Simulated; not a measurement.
# Phonons of BaTiO3 (P4mm) against volume

Wanted: Grüneisen parameters and pressure coefficients of the modes of BaTiO3 (P4mm).

Main program and level: unnamed code; DFT PBEsol, scalar-relativistic, plane waves, PAW; PAW set soft_1.

Report form: the programs' logs are mostly left out.

The database entry behind the starting cell differs from later determinations by our own check (c/a about 0.6 % short), so it need not match the best structure at ambient conditions.

### Step 1. Starting point

The structure is tetragonal, space group P4mm (No. 99). The conventional cell has a = 4.000 Å, b = 4.000 Å, c = 4.018 Å, α = 90.00°, β = 90.00°, γ = 90.00°. Nearest to O lie 2 Ti at 1.89 to 2.13 Å and 4 Ba at 2.83 Å. Nearest to O lie 2 Ti at 2.00 Å and 4 Ba at 2.79 to 2.88 Å. Nearest to Ti lie 6 O at 1.89 to 2.13 Å. Ba has 12 O at 2.79 to 2.88 Å nearest. Farther neighbours and most contacts between anions are not listed.

### Step 2. Relaxation

Harmonic phonons are second derivatives at a point where the forces vanish, and they are wanted at zero stress, so atoms and cell are relaxed first.

Input file input.yaml:

```yaml
crystal:
  lattice:
    - [3.9998, 0.0, 0.0]
    - [0.0, 3.9998, 0.0]
    - [0.0, 0.0, 4.018]
  atoms:
    - { symbol: O, position: [0.5, 0.5, 0.019] }
    - { symbol: O, position: [0.5, 0.0, 0.517] }
    - { symbol: O, position: [0.0, 0.5, 0.517] }
    - { symbol: Ti, position: [0.5, 0.5, 0.49] }
    - { symbol: Ba, position: [0.0, 0.0, 0.0] }
kpoints:
  mp_grid: { grid: [8, 8, 8] }
hamiltonian:
  xc: pbesol
  pseudopotentials: { kind: paw, paw: { folder: soft_1 }, xc_functional: pbe }
scf:
  occupations: { method: gaussian, width: 0.02 }
output:
  forces: true
  stress: true
  eigenvalues: true
  write_density: true
  write_potential: true
  elf: true
  volumetric_format: npy
relax:
  adjacent_minimum: "off"
  f_tol: 0.005
  max_steps: 80
  cell: { stress_tol: 0.05 }
```

The run is started by

```bash
dft run input.yaml --threads 4 --pin off --max-ram 16384MiB --backend cpu --events-out ev --progress --plain --runs-dir out
```

Elapsed: 44 s, on 4 threads of Arm Neoverse V1, shared host; peak memory 0.51 GiB.

Relaxation path:

| step | energy less that of the first step (eV) | largest force component (eV/Å) | pressure (GPa) | volume (Å³) |
| --- | --- | --- | --- | --- |
| 1 | 0.0000 | 0.3525 | -3.79 | 64.28 |
| 2 | -0.0229 | 0.1182 | 0.19 | 62.85 |
| 3 | -0.0232 | 0.1427 | 0.03 | 62.93 |
| 4 | -0.0236 | 0.1392 | -0.05 | 62.98 |
| 5 | -0.0246 | 0.1097 | -0.16 | 63.13 |
| 6 | -0.0263 | 0.0180 | 0.03 | 63.29 |
| 7 | -0.0263 | 0.0036 | -0.02 | 63.32 |
| 8 | -0.0263 | 0.0008 | 0.01 | 63.31 |
| 9* | -0.0241 | 0.0007 | -0.05 | 63.31 |
| 10 | -0.0242 | 0.0014 | 0.00 | 63.30 |
| 11* | -0.0241 | 0.0014 | 0.00 | 63.30 |

Relaxation steps marked * repeat the geometry before them on a plane-wave basis chosen anew for their cell, so energy and pressure can jump there.

The run keeps the 8 symmetry operations that it works with, so distortions that break them were not tested.

| conventional cell, symmetrised | before | after | change |
| --- | --- | --- | --- |
| a (Å) | 4.000 | 3.956 | -1.1 % |
| b (Å) | 4.000 | 3.956 | -1.1 % |
| c (Å) | 4.018 | 4.045 | +0.7 % |
| volume (Å³/atom) | 12.86 | 12.66 | -1.5 % |

The atoms that moved most (Å, as changes of fractional coordinates times the final cell):

| atom | dx | dy | dz | length |
| --- | --- | --- | --- | --- |
| O1 | 0.000 | 0.000 | 0.036 | 0.036 |
| Ti4 | 0.000 | 0.000 | -0.029 | 0.029 |
| Ba5 | 0.000 | 0.000 | -0.008 | 0.008 |

This step gave:

```yaml
pressure: -0.002434 GPa
gap_on_the_k_mesh: 1.853 eV
volume_per_atom: 12.66 Å³
```

Electrostatic potential energy in the ac plane at fractional y = 0.500, with atoms of O and Ti within 0.2 Å of it. With pseudopotentials it is smooth inside the atoms' cores, unlike the true potential.

Values in eV, 14 rows by 14 columns, each cell a mean:
```
 14  14  15  15  13  -6 -21 -26 -19   2  14  15  14  14
 14  15  15  15  14   9  -2  -7   1  12  15  15  15  15
 15  15  15  14  13  11  10  10  10  12  14  15  15  15
 13  14  14  13  11   7   2   1   3   8  12  14  14  14
-14  -6   9  10   4 -10 -19 -22 -17  -5   6  11   5  -9
-29 -23  -4   7  -5 -23 -30 -31 -28 -18   0   7 -11 -25
-32 -28 -11   4 -12 -29 -32 -32 -32 -24  -6   3 -18 -30
-28 -24  -4   5 -12 -28 -32 -32 -32 -24  -6   6 -11 -25
 -8   0  10   9  -3 -20 -28 -30 -27 -15   1  10   8  -3
 12  13  14  11   6  -6 -15 -18 -14  -2   8  12  14  13
 15  15  15  14  12   7   1  -2   3   9  12  14  15  15
 15  15  15  14  13   2 -13 -18 -10   8  14  15  15  15
 14  14  15  15  11 -14 -27 -32 -26  -5  13  15  14  14
 14  14  15  15  10 -17 -30 -33 -28  -8  13  15  14  14
```
Columns run along a (4.0 Å; values clipped at the 3rd and 97th percentile), rows up along c (4.0 Å). Atoms in or near the plane, at fractional coordinates: O at (0.50, 0.03), O at (0.00, 0.52), Ti at (0.50, 0.48).

Valence density in the ac plane at fractional y = 0.500, with atoms of O and Ti within 0.2 Å of it. It is the smooth field of the valence electrons, not physical close to the nuclei.

Values in e/Å³, 14 rows by 14 columns, each cell a mean:
```
 0  0  0  0  1  2  4  5  3  1  0  0  0  0
 0  0  0  0  0  1  1  2  1  1  0  0  0  0
 0  0  0  0  0  0  0  1  0  0  0  0  0  0
 1  0  0  0  0  0  0  0  0  0  0  0  0  1
 2  2  1  0  0  1  2  2  2  1  0  0  1  2
 6  4  2  1  1  2  5  7  5  2  1  1  2  5
 8  5  2  1  1  5  9 11  8  3  1  1  3  6
 6  4  2  1  1  4  9 11  8  3  1  1  2  4
 2  1  1  0  1  2  4  6  4  1  0  0  1  1
 1  0  0  0  0  1  1  2  1  1  0  0  0  0
 0  0  0  0  0  1  1  1  1  0  0  0  0  0
 0  0  0  0  0  1  2  3  2  1  0  0  0  0
 0  0  0  0  1  2  5  7  5  2  0  0  0  0
 0  0  0  0  1  3  6  8  5  2  1  0  0  0
```
Columns run along a (4.0 Å), rows up along c (4.0 Å). Atoms in or near the plane, at fractional coordinates: O at (0.50, 0.03), O at (0.00, 0.52), Ti at (0.50, 0.48).

ELF in the ac plane at fractional y = 0.500, with atoms of O and Ti within 0.2 Å of it. It is the smooth field of the valence electrons, not physical close to the nuclei.

Ten even steps from '0' (0.01) to '9' (0.82), each cell a mean:
```
00038998997200
00015999984100
43101355431124
87520011100268
99841367621599
78942799852698
47944887873696
78943887872598
99721688841489
87410244310257
32113455542112
00026999985100
00148975897300
00158964798300
```
Columns run along a (4.0 Å), rows up along c (4.0 Å). Atoms in or near the plane, at fractional coordinates: O at (0.50, 0.03), O at (0.00, 0.52), Ti at (0.50, 0.48).

In this step the volume went from 12.86 to 12.66 Å³/atom.

### Step 3. Tight relaxation

Phonons need small forces and stress, so the relaxation is finished with tight tolerances on 8×8×8 k points.

Input file input.yaml:

```yaml
crystal:
  lattice:
    - [3.9557356382, 0.0, 0.0]
    - [0.0, 3.9557356382, 0.0]
    - [0.0, 0.0, 4.0451718889]
  atoms:
    - { symbol: O, position: [0.5, 0.5, 0.0279069984] }
    - { symbol: O, position: [0.5, 0.0, 0.5171762399] }
    - { symbol: O, position: [0.0, 0.5, 0.5171762399] }
    - { symbol: Ti, position: [0.5, 0.5, 0.4827972271] }
    - { symbol: Ba, position: [0.0, 0.0, -0.0020567053] }
kpoints:
  mp_grid: { grid: [8, 8, 8] }
hamiltonian:
  xc: pbesol
  pseudopotentials: { kind: paw, paw: { folder: soft_1 }, xc_functional: pbe }
scf:
  occupations: { method: fixed }
output:
  forces: true
  stress: true
  eigenvalues: true
relax:
  adjacent_minimum: "off"
  f_tol: 0.001
  max_steps: 60
  cell: { stress_tol: 0.01 }
```

Wall time 17 s (4 threads); peak memory 0.49 GiB.

Little changed from the start: no atom moved by 0.005 Å and no cell edge by 0.1 %.

Numbers from this step:

| Property | Result |
| --- | --- |
| pressure | -1.31e-4 GPa |

The largest force component left is 0.41 meV/Å and the pressure is 0.000 GPa, within the tolerances set. The cell now holds 12.66 Å³/atom.

### Step 4. Modes at rest

The modes at rest are the reference of the series, and the response to a field gives the dielectric tensor and the Born charges.

input.yaml, the sections that differ from step 3:

```yaml
crystal:
  lattice:
    - [3.9556383701, 0.0, 0.0]
    - [0.0, 3.9556383701, 0.0]
    - [0.0, 0.0, 4.0453093187]
  atoms:
    - { symbol: O, position: [0.5, 0.5, 0.0278909301] }
    - { symbol: O, position: [0.5, 0.0, 0.517183806] }
    - { symbol: O, position: [0.0, 0.5, 0.517183806] }
    - { symbol: Ti, position: [0.5, 0.5, 0.4827787766] }
    - { symbol: Ba, position: [0.0, 0.0, -0.0020373187] }
output:
  eigenvalues: true
phonons:
  method: dfpt
  dielectric: true
  rigid_motions: translations
  raman: true
# kpoints, hamiltonian, scf: as in step 3
# relax: removed
```

Wall time 5 min (4 threads); peak memory 2 GiB.

This step gave:

```yaml
sum_rule_residual_before_enforcement: 1.70e-4 eV/Å²
miss_of_the_charge_sum_rule: 0.001439 e
estimated_error_of_the_dielectric_tensor: 0.02042
estimated_error_of_the_born_charges: 0.02565 e
point_group: 4mm
highest_optical_mode_at_the_zone_centre_no_lo_to_term: 519.3 cm⁻¹
lowest_optical_zone_centre_mode: -112 cm⁻¹
mean_high_frequency_dielectric_constant: 6.204
largest_born_charge_third_of_the_trace: 6.599 e
top_of_the_zone_centre_spectrum_with_the_field: 711.5 cm⁻¹
```

Without the LO-TO term. Patterns of degenerate modes are one choice out of their space. The modes at Γ (shares of kinetic energy by element, %) (negative means imaginary):

| mode | frequency (cm⁻¹) | symmetry | O % | Ti % | Ba % |
| --- | --- | --- | --- | --- | --- |
| 1 | -112.0 | E | 55 | 45 | 0 |
| 2 | -112.0 | E | 55 | 45 | 0 |
| 3 | 0.0 | acoustic | 21 | 21 | 59 |
| 4 | 0.0 | acoustic | 21 | 21 | 59 |
| 5 | 0.0 | acoustic | 21 | 21 | 59 |
| 6 | 163.5 | A1 | 38 | 21 | 41 |
| 7 | 170.3 | E | 27 | 32 | 41 |
| 8 | 170.3 | E | 27 | 32 | 41 |
| 9 | 283.1 | B1 | 100 | 0 | 0 |
| 10 | 286.8 | E | 100 | 0 | 0 |
| 11 | 286.8 | E | 100 | 0 | 0 |
| 12 | 311.9 | A1 | 43 | 57 | 1 |
| 13 | 467.8 | E | 98 | 2 | 0 |
| 14 | 467.8 | E | 98 | 2 | 0 |
| 15 | 519.3 | A1 | 99 | 1 | 0 |

Displacements in mode 1 (-112.0 cm⁻¹), the largest set to 1:
```
O1  -0.51 -0.01  0.00
O2  -0.70 -0.03  0.00
O3  -1.00 -0.02  0.00
Ti4  0.70  0.02  0.00
Ba5  0.01  0.00  0.00
```

Displacements in mode 11 (286.8 cm⁻¹), the largest set to 1:
```
O1   1.00  0.00  0.00
O2  -0.87  0.00  0.00
O3   0.03  0.00  0.00
Ti4 -0.03  0.00  0.00
Ba5 -0.01  0.00  0.00
```

Optical modes at the zone centre, without and with the macroscopic field of the longitudinal modes; each column is sorted by frequency, so a row need not hold one and the same mode. Modes with and without the field, by row:

| rank among optical modes | no field (cm⁻¹) | q along (1, 0, 0) (cm⁻¹) | q along (0, 0, 1) (cm⁻¹) |
| --- | --- | --- | --- |
| 1 | -112 | -112 | -112 |
| 2 | -112 | 163.5 | -112 |
| 3 | 163.5 | 166.9 | 170.3 |
| 4 | 170.3 | 170.3 | 170.3 |
| 5 | 170.3 | 283.1 | 184.7 |
| 6 | 283.1 | 286.1 | 283.1 |
| 7 | 286.8 | 286.8 | 286.8 |
| 8 | 286.8 | 311.9 | 286.8 |
| 9 | 311.9 | 445.4 | 453.1 |
| 10 | 467.8 | 467.8 | 467.8 |
| 11 | 467.8 | 519.3 | 467.8 |
| 12 | 519.3 | 666.4 | 711.5 |

Born charge (rows field, columns displacement) (e), principal values of the symmetric part by kind of site:

| atom | atoms with these values | low | middle | high | mean |
| --- | --- | --- | --- | --- | --- |
| O1 | 1 | -4.67 | -2.03 | -2.03 | -2.91 |
| O2 | 2 | -5.61 | -2.15 | -1.97 | -3.24 |
| Ti4 | 1 | 5.74 | 7.03 | 7.03 | 6.60 |
| Ba5 | 1 | 2.76 | 2.76 | 2.86 | 2.79 |

In full for Ba5:

```
2.76 0.00 0.00
0.00 2.76 0.00
0.00 0.00 2.86
```

High-frequency dielectric tensor:

```
6.44 0.00 0.00
0.00 6.44 0.00
0.00 0.00 5.73
```

Transverse modes; imaginary modes are left out. Lines of the infrared spectrum (strongest = 100):

| position (cm⁻¹) | label | relative intensity |
| --- | --- | --- |
| 164 | A1 | 16 |
| 170 | E | 10 |
| 283 | B1 | 0.0 |
| 287 | E | 1.4 |
| 312 | A1 | 100 |
| 468 | E | 20 |
| 519 | A1 | 37 |

Activity x (w_L - w)^4 (n + 1)/w, 532 nm, 300 K; imaginary modes are left out; the tensors are static ones, while 532 nm light lies above the computed direct gap, where resonance would change the heights; modes without the macroscopic field alone. Lines of the Raman spectrum (strongest = 100):

| position (cm⁻¹) | label | relative intensity |
| --- | --- | --- |
| 164 | A1 | 2.2 |
| 170 | E | 0.1 |
| 283 | B1 | 1.6 |
| 287 | E | 6.2 |
| 312 | A1 | 100 |
| 468 | E | 2.1 |
| 519 | A1 | 64 |

Before it was imposed, the acoustic sum rule was missed by 1.7e-4 eV/Å² and the charge sum rule by 0.0014 e. Small misses are needed for a sound result but don't prove that mesh and cutoff are converged. The lowest optical mode is imaginary, 112.0i cm⁻¹, so the energy falls along it.

### Step 5. A member of the series: 1.06 times the volume at rest

The cell is set to 1.06 times the volume at rest, and shape and atoms relax at that volume.

input.yaml, the sections that differ from step 4:

```yaml
crystal:
  lattice:
    - [3.9954342222, 0.0, 0.0]
    - [0.0, 3.9954342222, 0.0]
    - [0.0, 0.0, 4.2030329211]
  atoms:
    - { symbol: O, position: [0.5, 0.5, 0.0398852419] }
    - { symbol: O, position: [0.5, 0.0, 0.5201907239] }
    - { symbol: O, position: [0.0, 0.5, 0.5201907239] }
    - { symbol: Ti, position: [0.5, 0.5, 0.4731352266] }
    - { symbol: Ba, position: [0.0, 0.0, -0.0104019162] }
output:
  forces: true
  stress: true
  eigenvalues: true
relax:
  adjacent_minimum: "off"
  f_tol: 0.001
  max_steps: 60
  cell: { stress_tol: 0.01, fix: [volume] }
# kpoints, hamiltonian, scf: as in step 4
# phonons: removed
```

The job ended after 44 s (4 threads; peak memory 0.44 GiB; 2.9 min of CPU time).

Relaxation path:

| step | energy less that of the first step (eV) | largest force component (eV/Å) | pressure (GPa) | volume (Å³) |
| --- | --- | --- | --- | --- |
| 1 | 0.0000 | 0.2421 | -6.82 | 67.10 |
| 2 | -0.0013 | 0.2713 | -6.47 | 67.10 |
| 3 | -0.0031 | 0.1980 | -6.22 | 67.10 |
| 4 | -0.0052 | 0.0442 | -5.49 | 67.10 |
| 5 | -0.0056 | 0.0193 | -5.42 | 67.10 |
| 6 | -0.0056 | 0.0034 | -5.39 | 67.10 |
| 7 | -0.0056 | 0.0003 | -5.39 | 67.10 |
| 8* | -0.0059 | 0.0009 | -5.39 | 67.10 |
| 9 | -0.0059 | 0.0055 | -5.32 | 67.10 |
| 10 | -0.0059 | 0.0002 | -5.33 | 67.10 |
| 11* | -0.0059 | 0.0002 | -5.33 | 67.10 |

Relaxation steps marked * repeat the geometry before them on a plane-wave basis chosen anew for their cell, so energy and pressure can jump there.

Forces are held to the 8 operations that the run works with; a distortion that breaks them can't arise in this run.

| conventional cell, symmetrised | before | after | change |
| --- | --- | --- | --- |
| a (Å) | 3.995 | 3.970 | -0.6 % |
| b (Å) | 3.995 | 3.970 | -0.6 % |
| c (Å) | 4.203 | 4.257 | +1.3 % |
| volume (Å³/atom) | 13.42 | 13.42 | -0.0 % |

The atoms that moved most (Å, as changes of fractional coordinates times the final cell):

| atom | dx | dy | dz | length |
| --- | --- | --- | --- | --- |
| O1 | 0.000 | 0.000 | 0.028 | 0.028 |
| Ba5 | 0.000 | 0.000 | -0.025 | 0.025 |
| Ti4 | 0.000 | 0.000 | -0.019 | 0.019 |
| O2 | 0.000 | 0.000 | 0.008 | 0.008 |
| O3 | 0.000 | 0.000 | 0.008 | 0.008 |

This step gave:

| Quantity | Value |
| --- | --- |
| pressure | -5.334 GPa |
| gap on the k-mesh | 1.824 eV |
| volume per atom | 13.42 Å³ |

The largest force component left is 0.19 meV/Å, at a pressure of -5.33 GPa.

### Step 6. Zone-centre modes of the member: 1.06 times the volume at rest

The zone-centre modes follow for 1.06 times the volume at rest, with the response to a field.

input.yaml, the sections that differ from step 5:

```yaml
crystal:
  lattice:
    - [3.9699201706, 0.0, 0.0]
    - [0.0, 3.9699201706, 0.0]
    - [0.0, 0.0, 4.2572309854]
  atoms:
    - { symbol: O, position: [0.5, 0.5, 0.0465189928] }
    - { symbol: O, position: [0.5, 0.0, 0.5220671991] }
    - { symbol: O, position: [0.0, 0.5, 0.5220671991] }
    - { symbol: Ti, position: [0.5, 0.5, 0.4687366304] }
    - { symbol: Ba, position: [0.0, 0.0, -0.0163900212] }
output:
  eigenvalues: true
phonons:
  method: dfpt
  dielectric: true
  rigid_motions: translations
# kpoints, hamiltonian, scf: as in step 5
# relax: removed
```

Wall time 3 min (4 threads); peak memory 2.2 GiB.

Numbers from this step:

```yaml
sum_rule_residual_before_enforcement: 1.48e-4 eV/Å²
miss_of_the_charge_sum_rule: 0.001288 e
estimated_error_of_the_dielectric_tensor: 0.02325
estimated_error_of_the_born_charges: 0.03137 e
highest_optical_mode_at_the_zone_centre_no_lo_to_term: 593.1 cm⁻¹
lowest_optical_zone_centre_mode: -109.5 cm⁻¹
mean_high_frequency_dielectric_constant: 5.767
largest_born_charge_third_of_the_trace: 6.022 e
top_of_the_zone_centre_spectrum_with_the_field: 742.0 cm⁻¹
```

Without the LO-TO term. Patterns of degenerate modes are one choice out of their space. The modes at Γ (shares of kinetic energy by element, %) (negative means imaginary):

| mode | frequency (cm⁻¹) | symmetry | O % | Ti % | Ba % |
| --- | --- | --- | --- | --- | --- |
| 1 | -109.5 | E | 56 | 44 | 0 |
| 2 | -109.5 | E | 56 | 44 | 0 |
| 3 | 0.0 | acoustic | 21 | 21 | 59 |
| 4 | 0.0 | acoustic | 21 | 21 | 59 |
| 5 | 0.0 | acoustic | 21 | 21 | 59 |
| 6 | 135.0 | A1 | 39 | 21 | 40 |
| 7 | 151.9 | E | 27 | 32 | 41 |
| 8 | 151.9 | E | 27 | 32 | 41 |
| 9 | 262.1 | B1 | 100 | 0 | 0 |
| 10 | 285.4 | E | 99 | 1 | 0 |
| 11 | 285.4 | E | 99 | 1 | 0 |
| 12 | 378.1 | A1 | 54 | 46 | 1 |
| 13 | 445.9 | E | 97 | 3 | 0 |
| 14 | 445.9 | E | 97 | 3 | 0 |
| 15 | 593.1 | A1 | 87 | 13 | 0 |

Transverse modes; imaginary modes are left out. Lines of the infrared spectrum (strongest = 100):

| position (cm⁻¹) | label | relative intensity |
| --- | --- | --- |
| 135 | A1 | 27 |
| 152 | E | 16 |
| 262 | B1 | 0.0 |
| 285 | E | 12 |
| 378 | A1 | 69 |
| 446 | E | 26 |
| 593 | A1 | 100 |

Without the LO-TO term the lowest optical mode is imaginary, 109.5i cm⁻¹, so the energy falls along it, and the highest lies at 593.1 cm⁻¹.

Between step 4 and this run (volume ratio 1.06) the value for the highest optical mode at the zone centre (no LO-TO term) moves from 519 cm⁻¹ to 593 cm⁻¹ (+14 %).

### Step 7. Relaxation of a member: 0.9 times the volume at rest

The cell is set to 0.9 times the volume at rest, and shape and atoms relax at that volume.

input.yaml, the sections that differ from step 6:

```yaml
crystal:
  lattice:
    - [3.8477727849, 0.0, 0.0]
    - [0.0, 3.8477727849, 0.0]
    - [0.0, 0.0, 3.8477652588]
  atoms:
    - { symbol: O, position: [0.5, 0.5, 0.008585446] }
    - { symbol: O, position: [0.5, 0.0, 0.5085917679] }
    - { symbol: O, position: [0.0, 0.5, 0.5085917679] }
    - { symbol: Ti, position: [0.5, 0.5, 0.5086229126] }
    - { symbol: Ba, position: [0.0, 0.0, 0.0086081056] }
output:
  forces: true
  stress: true
  eigenvalues: true
relax:
  adjacent_minimum: "off"
  f_tol: 0.001
  max_steps: 60
  cell: { stress_tol: 0.01, fix: [volume] }
# kpoints, hamiltonian, scf: as in step 6
# phonons: removed
```

Elapsed: 8.4 s, on 4 threads; peak memory 0.47 GiB.

Little changed from the start: no atom moved by 0.005 Å and no cell edge by 0.1 %.

This step gave:

* pressure: 20.90 GPa
* gap on the k-mesh: 1.946 eV
* volume per atom: 11.39 Å³

The largest force component left is 0.55 meV/Å, at a pressure of 20.90 GPa.

[end of part 1 of 2]

[Logs are printed without paths, hosts, clocks, repeated set-up lines and the standing remarks that a program may print on its own settings, such as how far it seeks lower states.]

[Hosts, paths, dates, database ids (printed as entryN), source tags and the programs' standing remarks are cut or masked in the printed files.]
